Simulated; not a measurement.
**The complex Al_Sn-Sb_O in SnO2 (P4_2/mnm) at charge −2**

Wanted: the geometry of Al_Sn-Sb_O at charge −2 in SnO2 (P4_2/mnm), and the states that it brings. We take a cell of 72 host atoms with 1 Sn and 1 O taken out and 1 Al and 1 Sb put in.

Method: plane-wave PAW DFT, r2SCAN; relaxation and single points of a defect supercell at fixed charge in a uniform background.

## (1) Set-up

The cell holds 72 atoms: 23 Sn, 47 O, 1 Sb and 1 Al. Cell: a = 9.516 Å, b = 9.516 Å, c = 9.602 Å, α = 90.0°, β = 90.0°, γ = 90.0°. It derives from SnO2 (space group P4_2/mnm). Nearest the centre at fractional (0.424, 0.424, 0.667): Sb18 at 1.03 Å, Al68 at 1.03 Å, O45 at 2.31 Å, O28 at 2.31 Å, O51 at 2.31 Å, O34 at 2.31 Å, Sn7 at 2.83 Å, Sn13 at 2.83 Å. The cell carries charge −2.

Screening for the image-charge correction: ε∞ = (4.60, 4.60, 4.91), ε0 = (13.48, 13.48, 10.42), from a response run on this crystal (DFPT, PBEsol) at that run's own cell.

The cell's shortest repeat is 9.5 Å.

## (2) Relaxing the atoms, r2SCAN

Random displacements of about 0.05 Å break the site symmetry at the start, so that the relaxation can reach a distorted minimum if there is one. Forces are taken at one point at (¼, ¼, ¼). The cell holds 2 electrons more than the neutral one, with a uniform background that keeps it neutral on the whole.

File qm2.relax/input.yaml:

```yaml
crystal:
  lattice:
    - [9.51550307, 0.0, 0.0]
    - [0.0, 9.51550307, 0.0]
    - [0.0, 0.0, 9.60204439]
  atoms:
    - { symbol: Sn, position: [0.25, 0.25, 0.16666667] }
    - { symbol: Sn, position: [0.0, 0.0, 0.0] }
    - { symbol: O, position: [0.09702862, 0.40297138, 0.16666667] }
    - { symbol: O, position: [0.40297138, 0.09702862, 0.16666667] }
    - { symbol: O, position: [0.15297138, 0.15297138, 0.0] }
    - { symbol: O, position: [0.34702862, 0.34702862, 0.0] }
    - { symbol: Sn, position: [0.25, 0.25, 0.5] }
    - { symbol: Sn, position: [0.0, 0.0, 0.33333333] }
    - { symbol: O, position: [0.09702862, 0.40297138, 0.5] }
    - { symbol: O, position: [0.40297138, 0.09702862, 0.5] }
    - { symbol: O, position: [0.15297138, 0.15297138, 0.33333333] }
    - { symbol: O, position: [0.34702862, 0.34702862, 0.33333333] }
    - { symbol: Sn, position: [0.25, 0.25, 0.83333333] }
    - { symbol: Sn, position: [0.0, 0.0, 0.66666667] }
    - { symbol: O, position: [0.09702862, 0.40297138, 0.83333333] }
    - { symbol: O, position: [0.40297138, 0.09702862, 0.83333333] }
    - { symbol: O, position: [0.15297138, 0.15297138, 0.66666667] }
    - { symbol: Sb, position: [0.34702862, 0.34702862, 0.66666667] }
    - { symbol: Sn, position: [0.25, 0.75, 0.16666667] }
    - { symbol: Sn, position: [0.0, 0.5, 0.0] }
    - { symbol: O, position: [0.09702862, 0.90297138, 0.16666667] }
    - { symbol: O, position: [0.40297138, 0.59702862, 0.16666667] }
    - { symbol: O, position: [0.15297138, 0.65297138, 0.0] }
    - { symbol: O, position: [0.34702862, 0.84702862, 0.0] }
    - { symbol: Sn, position: [0.25, 0.75, 0.5] }
    - { symbol: Sn, position: [0.0, 0.5, 0.33333333] }
    - { symbol: O, position: [0.09702862, 0.90297138, 0.5] }
    - { symbol: O, position: [0.40297138, 0.59702862, 0.5] }
    - { symbol: O, position: [0.15297138, 0.65297138, 0.33333333] }
    - { symbol: O, position: [0.34702862, 0.84702862, 0.33333333] }
    - { symbol: Sn, position: [0.25, 0.75, 0.83333333] }
    - { symbol: Sn, position: [0.0, 0.5, 0.66666667] }
    - { symbol: O, position: [0.09702862, 0.90297138, 0.83333333] }
    - { symbol: O, position: [0.40297138, 0.59702862, 0.83333333] }
    - { symbol: O, position: [0.15297138, 0.65297138, 0.66666667] }
    - { symbol: O, position: [0.34702862, 0.84702862, 0.66666667] }
    - { symbol: Sn, position: [0.75, 0.25, 0.16666667] }
    - { symbol: Sn, position: [0.5, 0.0, 0.0] }
    - { symbol: O, position: [0.59702862, 0.40297138, 0.16666667] }
    - { symbol: O, position: [0.90297138, 0.09702862, 0.16666667] }
    - { symbol: O, position: [0.65297138, 0.15297138, 0.0] }
    - { symbol: O, position: [0.84702862, 0.34702862, 0.0] }
    - { symbol: Sn, position: [0.75, 0.25, 0.5] }
    - { symbol: Sn, position: [0.5, 0.0, 0.33333333] }
    - { symbol: O, position: [0.59702862, 0.40297138, 0.5] }
    - { symbol: O, position: [0.90297138, 0.09702862, 0.5] }
    - { symbol: O, position: [0.65297138, 0.15297138, 0.33333333] }
    - { symbol: O, position: [0.84702862, 0.34702862, 0.33333333] }
    - { symbol: Sn, position: [0.75, 0.25, 0.83333333] }
    - { symbol: Sn, position: [0.5, 0.0, 0.66666667] }
    - { symbol: O, position: [0.59702862, 0.40297138, 0.83333333] }
    - { symbol: O, position: [0.90297138, 0.09702862, 0.83333333] }
    - { symbol: O, position: [0.65297138, 0.15297138, 0.66666667] }
    - { symbol: O, position: [0.84702862, 0.34702862, 0.66666667] }
    - { symbol: Sn, position: [0.75, 0.75, 0.16666667] }
    - { symbol: Sn, position: [0.5, 0.5, 0.0] }
    - { symbol: O, position: [0.59702862, 0.90297138, 0.16666667] }
    - { symbol: O, position: [0.90297138, 0.59702862, 0.16666667] }
    - { symbol: O, position: [0.65297138, 0.65297138, 0.0] }
    - { symbol: O, position: [0.84702862, 0.84702862, 0.0] }
    - { symbol: Sn, position: [0.75, 0.75, 0.5] }
    - { symbol: Sn, position: [0.5, 0.5, 0.33333333] }
    - { symbol: O, position: [0.59702862, 0.90297138, 0.5] }
    - { symbol: O, position: [0.90297138, 0.59702862, 0.5] }
    - { symbol: O, position: [0.65297138, 0.65297138, 0.33333333] }
    - { symbol: O, position: [0.84702862, 0.84702862, 0.33333333] }
    - { symbol: Sn, position: [0.75, 0.75, 0.83333333] }
    - { symbol: Al, position: [0.5, 0.5, 0.66666667] }
    - { symbol: O, position: [0.59702862, 0.90297138, 0.83333333] }
    - { symbol: O, position: [0.90297138, 0.59702862, 0.83333333] }
    - { symbol: O, position: [0.65297138, 0.65297138, 0.66666667] }
    - { symbol: O, position: [0.84702862, 0.84702862, 0.66666667] }
  host:
    repeats: [2, 2, 3]
    atoms:
      - { symbol: Sn, position: [0.5, 0.5, 0.5] }
      - { symbol: Sn, position: [0.0, 0.0, 0.0] }
      - { symbol: O, position: [0.19405723, 0.80594277, 0.5] }
      - { symbol: O, position: [0.80594277, 0.19405723, 0.5] }
      - { symbol: O, position: [0.30594277, 0.30594277, 0.0] }
      - { symbol: O, position: [0.69405723, 0.69405723, 0.0] }
total_charge: -2
basis:
  ecutwfc: 500
  xc_grid: 2
hamiltonian:
  xc: r2scan
  pseudopotentials: { kind: paw, paw: { folder: soft_1 } }
kpoints:
  mp_grid: { grid: [1, 1, 1], shift: [0.25, 0.25, 0.25] }
scf:
  occupations: { method: fixed }
  max_iter: 60
output:
  forces: true
  charged_corrections:
    epsilon: [4.6, 4.6, 4.91]
    static_epsilon: [13.48, 13.48, 10.42]
    defect_position: [0.423514, 0.423514, 0.666667]
relax:
  f_tol: 0.02
  max_steps: 80
  random_displacement: { amplitude: 0.05, seed: 3915 }
checkpoint:
  write: "../qm2.relax.run"
  compress: false
  write_wavefunctions: true
  write_every: 100000
```

Command:

```
> dft run input.yaml --threads 8 --pin off --max-ram 15073MiB --backend cpu --events-out ev --progress --plain --runs-dir out
```

Numbers of over 12 decimals in the logs are rounded to 6 here.

Output:

```text
[... repeated set-up lines and file paths are left out, and long positions are rounded to six places ...]
Engine: dft, aarch64-unknown-linux-gnu
Pseudopotentials: kind: paw
Pseudopotential: Sn, paw, valence charge 14, recommended cutoff 500 eV (meta_gga), soft_1/Sn.paw
Pseudopotential: O, paw, valence charge 6, recommended cutoff 500 eV (meta_gga), soft_1/O.paw
Pseudopotential: Sb, paw, valence charge 15, recommended cutoff 500 eV (meta_gga), soft_1/Sb.paw
Pseudopotential: Al, paw, valence charge 3, recommended cutoff 500 eV (meta_gga), soft_1/Al.paw
Functional definition: r2SCAN
  parameter k0 = 0.174
  parameter k1 = 0.065
  parameter a1 = 4.9479
  exchange = r2scan_x(k0 = k0, k1 = k1, a1 = a1)
  correlation = r2scan_c
Crystal: 72 atoms, lattice volume = 869.415 Å³
Basis set: ecut = 500 eV, 22119 PW (Γ), exchange–correlation on 144×144×144 points (8 copies of the dense FFT grid, shifted against one another)
Bands: 384, of which v1, the nominal top of the filled ones, is band 312 counted from 1 (311 counted from 0)
Symmetry: 1 space group operations
k-points: 1
Non-local potential: Sn, projectors of the file, l = 0: 2, l = 1: 2, l = 2: 2, l = 3: 1
Non-local potential: O, projectors of the file, l = 0: 2, l = 1: 2, l = 2: 1
Non-local potential: Sb, projectors of the file, l = 0: 2, l = 1: 2, l = 2: 2, l = 3: 1
Non-local potential: Al, projectors of the file, l = 0: 2, l = 1: 2, l = 2: 1
PAW form: soft (Blöchl's): semilocal exchange-correlation on the pseudo side does not see the compensation charge
PAW frozen core: Sn, regenerated for the run's functional (the file was generated under x = pbe(κ = 0.804, μ = 0.219515), c = pbe(β = 0.066725))
PAW frozen core: O, regenerated for the run's functional (the file was generated under x = pbe(κ = 0.804, μ = 0.219515), c = pbe(β = 0.066725))
PAW frozen core: Sb, regenerated for the run's functional (the file was generated under x = pbe(κ = 0.804, μ = 0.219515), c = pbe(β = 0.066725))
PAW frozen core: Al, regenerated for the run's functional (the file was generated under x = pbe(κ = 0.804, μ = 0.219515), c = pbe(β = 0.066725))
PAW one-centre angular grid: Sn, 590 points (default); XC on 160 Gauss nodes
PAW one-centre angular grid: O, 302 points (default); XC on 160 Gauss nodes
PAW one-centre angular grid: Sb, 590 points (default); XC on 160 Gauss nodes
PAW one-centre angular grid: Al, 302 points (default); XC on 160 Gauss nodes
Initial density: superposition of atomic densities (chi_scale 0.1, normalization cell, long waves kept (reshape's long-wave potential 0.52 eV rms))
Initial wavefunctions: pseudopotential atomic-orbital guess
Functional: x = r2scan, c = r2scan; τ floored in thin density (d = 2e-4 eV/Å³)
SCF iter   1: F=—  HF=-172631.842873 eV  |F-HF|=—  |Δ(HF+E_count)|=         —  Δρ=7.84e-2  dr2=6.53e1  dr2_τ=5.91e0  ethr=3.10e-3  ⟨swp⟩=5.0  Hψ=1312  notcnv=0  defer=70
preconditioner: auto → Resta (q_TF=auto, 2.582 Å⁻¹)  ε∞=3.2  [insulator: Δε(μ)=3.041 eV  Ē_g=20.828 eV  n_scr=250 (ndim 8)  ℏωp=31.2 eV  f_vac=0.000  ε∞_Penn≈3.2]
SCF iter   2: F=—  HF=-172623.909651 eV  |F-HF|=—  |Δ(HF+E_count)|=    7.93e0  Δρ=4.02e-2  dr2=1.28e1  dr2_τ=6.73e-1  ethr=3.10e-3  ⟨swp⟩=3.0  Hψ=736  notcnv=0  defer=70
SCF iter   3: F=—  HF=-172624.351124 eV  |F-HF|=—  |Δ(HF+E_count)|=   4.41e-1  Δρ=1.60e-2  dr2=6.68e0  dr2_τ=1.59e-1  ethr=2.06e-3  ⟨swp⟩=3.0  Hψ=657  notcnv=0  defer=68
SCF iter   4: F=—  HF=-172624.572131 eV  |F-HF|=—  |Δ(HF+E_count)|=   2.21e-1  Δρ=1.03e-2  dr2=2.07e0  dr2_τ=5.25e-2  ethr=1.07e-3  ⟨swp⟩=2.0  Hψ=421  notcnv=0  defer=70
SCF iter   5: F=—  HF=-172624.400459 eV  |F-HF|=—  |Δ(HF+E_count)|=   1.72e-1  Δρ=5.82e-3  dr2=8.22e-1  dr2_τ=9.44e-3  ethr=3.32e-4  ⟨swp⟩=2.0  Hψ=419  notcnv=0  defer=70
SCF iter   6: F=—  HF=-172624.300228 eV  |F-HF|=—  |Δ(HF+E_count)|=   1.00e-1  Δρ=3.19e-3  dr2=3.06e-1  dr2_τ=2.78e-3  ethr=1.32e-4  ⟨swp⟩=2.0  Hψ=464  notcnv=0  defer=70
SCF iter   7: F=—  HF=-172624.252036 eV  |F-HF|=—  |Δ(HF+E_count)|=   4.82e-2  Δρ=1.20e-3  dr2=4.71e-2  dr2_τ=2.30e-4  ethr=4.91e-5  ⟨swp⟩=2.0  Hψ=421  notcnv=0  defer=70
SCF iter   8: F=—  HF=-172624.249557 eV  |F-HF|=—  |Δ(HF+E_count)|=   2.48e-3  Δρ=2.08e-3  dr2=1.42e-1  dr2_τ=1.01e-3  ethr=7.55e-6  ⟨swp⟩=3.0  Hψ=632  notcnv=0  defer=70  recentre
SCF iter   9: F=—  HF=-172624.251936 eV  |F-HF|=—  |Δ(HF+E_count)|=   2.38e-3  Δρ=1.37e-3  dr2=5.48e-2  dr2_τ=4.66e-4  ethr=7.55e-6  ⟨swp⟩=3.0  Hψ=630  notcnv=0  defer=70
SCF iter  10: F=—  HF=-172624.246648 eV  |F-HF|=—  |Δ(HF+E_count)|=   5.29e-3  Δρ=6.81e-4  dr2=1.63e-2  dr2_τ=8.33e-5  ethr=7.55e-6  ⟨swp⟩=1.0  Hψ=416  notcnv=0  defer=70
SCF iter  11: F=—  HF=-172624.245257 eV  |F-HF|=—  |Δ(HF+E_count)|=   1.39e-3  Δρ=2.61e-4  dr2=2.62e-3  dr2_τ=1.41e-5  ethr=2.61e-6  ⟨swp⟩=2.0  Hψ=320  notcnv=0  defer=67
SCF iter  12: F=—  HF=-172624.246113 eV  |F-HF|=—  |Δ(HF+E_count)|=   8.57e-4  Δρ=6.13e-5  dr2=6.93e-5  dr2_τ=1.28e-6  ethr=4.20e-7  ⟨swp⟩=2.0  Hψ=462  notcnv=0  defer=67
SCF iter  13: F=—  HF=-172624.246122 eV  |F-HF|=—  |Δ(HF+E_count)|=   9.17e-6  Δρ=7.37e-5  dr2=1.74e-4  dr2_τ=1.36e-6  ethr=1.11e-8  ⟨swp⟩=2.0  Hψ=627  notcnv=0  defer=67
SCF iter  14: F=-172624.246108 eV  HF=-172624.246111 eV  |F-HF|=3.07e-6  |Δ(HF+E_count)|=   1.17e-5  Δρ=1.39e-5  dr2=3.71e-6  dr2_τ=4.87e-8  ethr=1.60e-9  ⟨swp⟩=3.0  Hψ=1448  notcnv=0
SCF 1 converged in 14 iterations: F = -172624.246108 eV  dr2 = 3.71e-6
  greatest PAW one-centre occupation: 0.996 electrons in one spin orbital (limit 2), on the Sb atom at site 17 (counted from 0), in its partial waves of l = 2
relax step   1: F+E_penalty+E_count = -172624.24610766 eV  Δ(F+E_penalty+E_count) = +0.000e0 eV  max|allowed force component| = 1.361e1 eV/Å  Δτ_max = 0.0000 Å  (14 SCF iters, dr2 threshold 1.00e-5 eV, accepted)
[... the SCF cycles and remarks between the steps are left out from here to the last step ...]
relax step   2: F+E_penalty+E_count = -172632.00148419 eV  Δ(F+E_penalty+E_count) = -7.755e0 eV  max|allowed force component| = 7.389e0 eV/Å  Δτ_max = 0.1937 Å  (19 SCF iters, dr2 threshold 1.00e-4 eV, accepted)
relax step   3: F+E_penalty+E_count = -172634.46379591 eV  Δ(F+E_penalty+E_count) = -2.462e0 eV  max|allowed force component| = 2.071e0 eV/Å  Δτ_max = 0.1948 Å  (14 SCF iters, dr2 threshold 1.00e-4 eV, accepted)
relax step   4: F+E_penalty+E_count = -172635.61027666 eV  Δ(F+E_penalty+E_count) = -1.146e0 eV  max|allowed force component| = 7.746e-1 eV/Å  Δτ_max = 0.1998 Å  (10 SCF iters, dr2 threshold 1.00e-4 eV, accepted)
[...]
relax step  14: F+E_penalty+E_count = -172636.86321537 eV  Δ(F+E_penalty+E_count) = -6.909e-2 eV  max|allowed force component| = 4.589e-1 eV/Å  Δτ_max = 0.1626 Å  (6 SCF iters, dr2 threshold 2.53e-5 eV, accepted)
relax step  15: F+E_penalty+E_count = -172636.94091263 eV  Δ(F+E_penalty+E_count) = -7.770e-2 eV  max|allowed force component| = 4.318e-1 eV/Å  Δτ_max = 0.1924 Å  (6 SCF iters, dr2 threshold 1.00e-4 eV, accepted)
relax step  16: F+E_penalty+E_count = -172636.93412841 eV  Δ(F+E_penalty+E_count) = +6.784e-3 eV  max|allowed force component| = 4.348e-1 eV/Å  Δτ_max = 0.0653 Å  (5 SCF iters, dr2 threshold 1.00e-4 eV, rejected (line search))
relax step  17: F+E_penalty+E_count = -172636.96298347 eV  Δ(F+E_penalty+E_count) = -2.207e-2 eV  max|allowed force component| = 1.198e-1 eV/Å  Δτ_max = 0.0318 Å  (9 SCF iters, accepted)
relax step  18: F+E_penalty+E_count = -172636.96339067 eV  Δ(F+E_penalty+E_count) = -4.072e-4 eV  max|allowed force component| = 1.168e-1 eV/Å  Δτ_max = 0.0042 Å  (5 SCF iters, dr2 threshold 1.10e-6 eV, accepted)
relax step  19: F+E_penalty+E_count = -172636.96489481 eV  Δ(F+E_penalty+E_count) = -1.504e-3 eV  max|allowed force component| = 1.165e-1 eV/Å  Δτ_max = 0.0220 Å  (7 SCF iters, dr2 threshold 1.05e-6 eV, accepted)
relax step  20: F+E_penalty+E_count = -172636.96708735 eV  Δ(F+E_penalty+E_count) = -2.193e-3 eV  max|allowed force component| = 2.515e-2 eV/Å  Δτ_max = 0.0069 Å  (4 SCF iters, dr2 threshold 1.29e-5 eV, accepted)
SCF iter   1: F=—  HF=-172636.966059 eV  |F-HF|=—  |Δ(HF+E_count)|=         —  Δρ=1.17e-4  dr2=7.59e-5  dr2_τ=5.71e-4  ethr=7.96e-8  ⟨swp⟩=5.0  Hψ=849  notcnv=0  defer=70
SCF iter   2: F=—  HF=-172636.967173 eV  |F-HF|=—  |Δ(HF+E_count)|=   1.11e-3  Δρ=5.61e-5  dr2=1.54e-5  dr2_τ=1.45e-6  ethr=1.22e-8  ⟨swp⟩=2.0  Hψ=728  notcnv=0  defer=68
SCF iter   3: F=—  HF=-172636.967174 eV  |F-HF|=—  |Δ(HF+E_count)|=   6.53e-7  Δρ=2.61e-5  dr2=4.00e-6  dr2_τ=3.43e-7  ethr=2.47e-9  ⟨swp⟩=2.0  Hψ=479  notcnv=0  defer=68
SCF iter   4: F=—  HF=-172636.967174 eV  |F-HF|=—  |Δ(HF+E_count)|=   8.02e-7  Δρ=8.23e-6  dr2=4.58e-7  dr2_τ=5.96e-8  ethr=6.41e-10  ⟨swp⟩=2.0  Hψ=619  notcnv=0  defer=68
SCF iter   5: F=-172636.967174 eV  HF=-172636.967175 eV  |F-HF|=2.60e-8  |Δ(HF+E_count)|=   6.42e-8  Δρ=2.97e-6  dr2=6.15e-8  dr2_τ=7.58e-9  ethr=1.60e-11  ⟨swp⟩=5.0  Hψ=1259  notcnv=0
SCF 21 converged in 5 iterations: F = -172636.967174 eV  dr2 = 6.15e-8
relax step  21: F+E_penalty+E_count = -172636.96717449 eV  Δ(F+E_penalty+E_count) = -8.714e-5 eV  max|allowed force component| = 7.103e-3 eV/Å  Δτ_max = 0.0021 Å  (5 SCF iters, accepted)
NSCF: frozen V_eff on 1 k-points
the band table was solved once a step of the walk had ended and its energy, with any forces and stress, was formed, with the checks that follow a solve (1672 applications of the Hamiltonian). They found nothing against the state; [...]
iter 1 solved again at ethr=9.90e-12 eV; its pass at ethr=3.10e-3 eV (dr2=6.18e-8 eV) is discarded
SCF iter   1: F=—  HF=-172636.967175 eV  |F-HF|=—  |Δ(HF+E_count)|=         —  Δρ=2.97e-6  dr2=6.15e-8  dr2_τ=7.57e-9  ethr=9.90e-12  ⟨swp⟩=1.0  Hψ=1067  notcnv=0
SCF iter   2: F=-172636.967175 eV  HF=-172636.967175 eV  |F-HF|=3.29e-9  |Δ(HF+E_count)|=   1.48e-9  Δρ=1.17e-6  dr2=9.65e-9  dr2_τ=1.81e-9  ethr=9.85e-12  ⟨swp⟩=4.0  Hψ=1144  notcnv=0
SCF 22 converged in 2 iterations: F = -172636.967175 eV  dr2 = 9.65e-9
NSCF: frozen V_eff on 1 k-points
the band table was solved once a step of the walk had ended and its energy, with any forces and stress, was formed, with the checks that follow a solve (1196 applications of the Hamiltonian). They found nothing against the state; [...]
SCF converged after 2 iterations
Free energy (F): -172636.967175 eV
Harris-Foulkes:  -172636.967175 eV  (|F-HF|=3.29e-9)
Internal energy: -172636.967175 eV  (E = F + TS)
E sigma→0 (E₀):  -172636.967175 eV
Fermi energy:    11.672337 eV
--- Per-component energies (eV) ---
  E_band       = -1857.780349
  E_kinetic    = 12167.534559
  E_local      = -38582.822648  (includes V_loc(G=0)·N_el)
  E_nonlocal   = 6189.315770
  E_hartree    = 17585.869799
  E_xc         = -6129.677101
  E_vxc        = -6900.403503  (∫ρ·V_xc dr)
  E_paw        = -113999.297274  (= ΣΔE_a)
  E_vpaw       = -10334.444924  (= ΣTr[D̂ρ^β])
  E_aug_tail   = 0.014907  (compensation charges beyond the density's cutoff)
  E_vtau       = 431.285837  (kinetic-family band-sum trace: ∫τ·v_τ [+ j·A + Jᵃ·Aᵃ] dr)
  E_ewald      = -49883.762290
  E_core_change = 15.857103  (= ΣΔE_core)
  E_smearing   = -0.000000  (= −TS)
  E_closure    = -0.000000  (closes the sum)
  E_deformation_potential = -35.688232  (in the stress; not in F)
  Σ components = -172636.967175   (vs F -172636.967175, Δ=0.00e0)
--- Forces (eV/Å), atoms counted from 1 ---
  atom   1  Sn     0.00251145     0.00264780    -0.00122063
  atom   2  Sn     0.00209262    -0.00160276    -0.00264029
  [... 4 atoms left out ...]
  atom   7  Sn    -0.00053974    -0.00443978     0.00024014
  [... 4 atoms left out ...]
  atom  12  O      0.00140046     0.00167233    -0.00152304
  atom  13  Sn    -0.00002719    -0.00047591    -0.00037676
  [... 4 atoms left out ...]
  atom  18  Sb     0.00097471    -0.00084318     0.00259664
  [... 9 atoms left out ...]
  atom  28  O      0.00224266     0.00509852     0.00155756
  [... 5 atoms left out ...]
  atom  34  O      0.00249886     0.00434018    -0.00164093
  [... 10 atoms left out ...]
  atom  45  O      0.00037724     0.00079422     0.00028668
  [... 5 atoms left out ...]
  atom  51  O     -0.00150795    -0.00165545    -0.00126695
  [... 16 atoms left out ...]
  atom  68  Al    -0.00491030    -0.00712304    -0.00016650
  [... 2 atoms left out ...]
  atom  71  O     -0.00083901    -0.00225592     0.00044964
  [... 1 atom left out ...]
  max |Σ_I F_I| component: 1.59e-3 eV/Å
--- Charged-cell corrections in eV (Makov–Payne, q = -2.000 e, ε = [13.480, 13.480, 10.420]) ---
  F (periodic)     = -172636.967175  (uncorrected; the corrections below are reported, never added to it)
  E_corr1          = +0.687518  (monopole, q²α_M/2ε̄L, of the cell on which ε is isotropic)
  F Makov-Payne    = -172636.279657  (F + E_corr1; no measured alignment; for a localised charge, not one spread in a band: unchecked)
  no potential alignment in this run, which stands beside a crystal: run the host's input off dft write-host-input, and read the two finished runs by dft place-levels (neither reads a slab, a wire or a sheet, whose cell leaves a vacuum)
--- Band table (eV) ---
  k-point 0: bands = ["-17.1029", "-17.0777", "-16.9005", "-16.8620", [... 376 left out ...] "20.9275", "21.0073", "21.0897", "21.1183"]
--- Relaxed structure (21 steps of the walk, 19 accepted, 0 SCFs on fresh bases) ---
  F+E_penalty+E_count = -172636.96717449 eV   max|allowed force component| = 7.103e-3 eV/Å
  atoms:
    - { symbol: Sn, position: [0.251739, 0.252292, 0.166522] }
    - { symbol: Sn, position: [0.000713, 0.000389, 0.001311] }
    [... 4 atoms left out ...]
    - { symbol: Sn, position: [0.246753, 0.248140, 0.498558] }
    [... 4 atoms left out ...]
    - { symbol: O, position: [0.348674, 0.349226, 0.325497] }
    - { symbol: Sn, position: [0.247166, 0.249826, 0.834244] }
    [... 4 atoms left out ...]
    - { symbol: Sb, position: [0.445687, 0.351708, 0.667142] }
    [... 9 atoms left out ...]
    - { symbol: O, position: [0.406421, 0.617742, 0.487097] }
    [... 5 atoms left out ...]
    - { symbol: O, position: [0.406227, 0.617156, 0.844903] }
    [... 10 atoms left out ...]
    - { symbol: O, position: [0.622028, 0.412146, 0.479135] }
    [... 5 atoms left out ...]
    - { symbol: O, position: [0.614686, 0.406916, 0.850434] }
    [... 16 atoms left out ...]
    - { symbol: Al, position: [0.465048, 0.623664, 0.665873] }
    [... 2 atoms left out ...]
    - { symbol: O, position: [0.645591, 0.663457, 0.666480] }
    [... 1 atom left out ...]
```

Wall time 4.5 min (8 threads of Arm Neoverse V2, shared host); peak memory 2.9 GiB.

[end of part 1 of 2]

[Logs are printed without paths, hosts, clocks, repeated set-up lines and the standing remarks that a program may print on its own settings, such as how far it seeks lower states.]

[Hosts, paths, dates, database ids (printed as entryN), source tags and the programs' standing remarks are cut or masked in the printed files.]

[A defect's name tells the site on which it was built; relaxed atoms can leave that site.]

[For some hosts the program warned that the k-mesh of the response run may be too coarse for force constants and the static dielectric constant; such warnings are not shown here.]
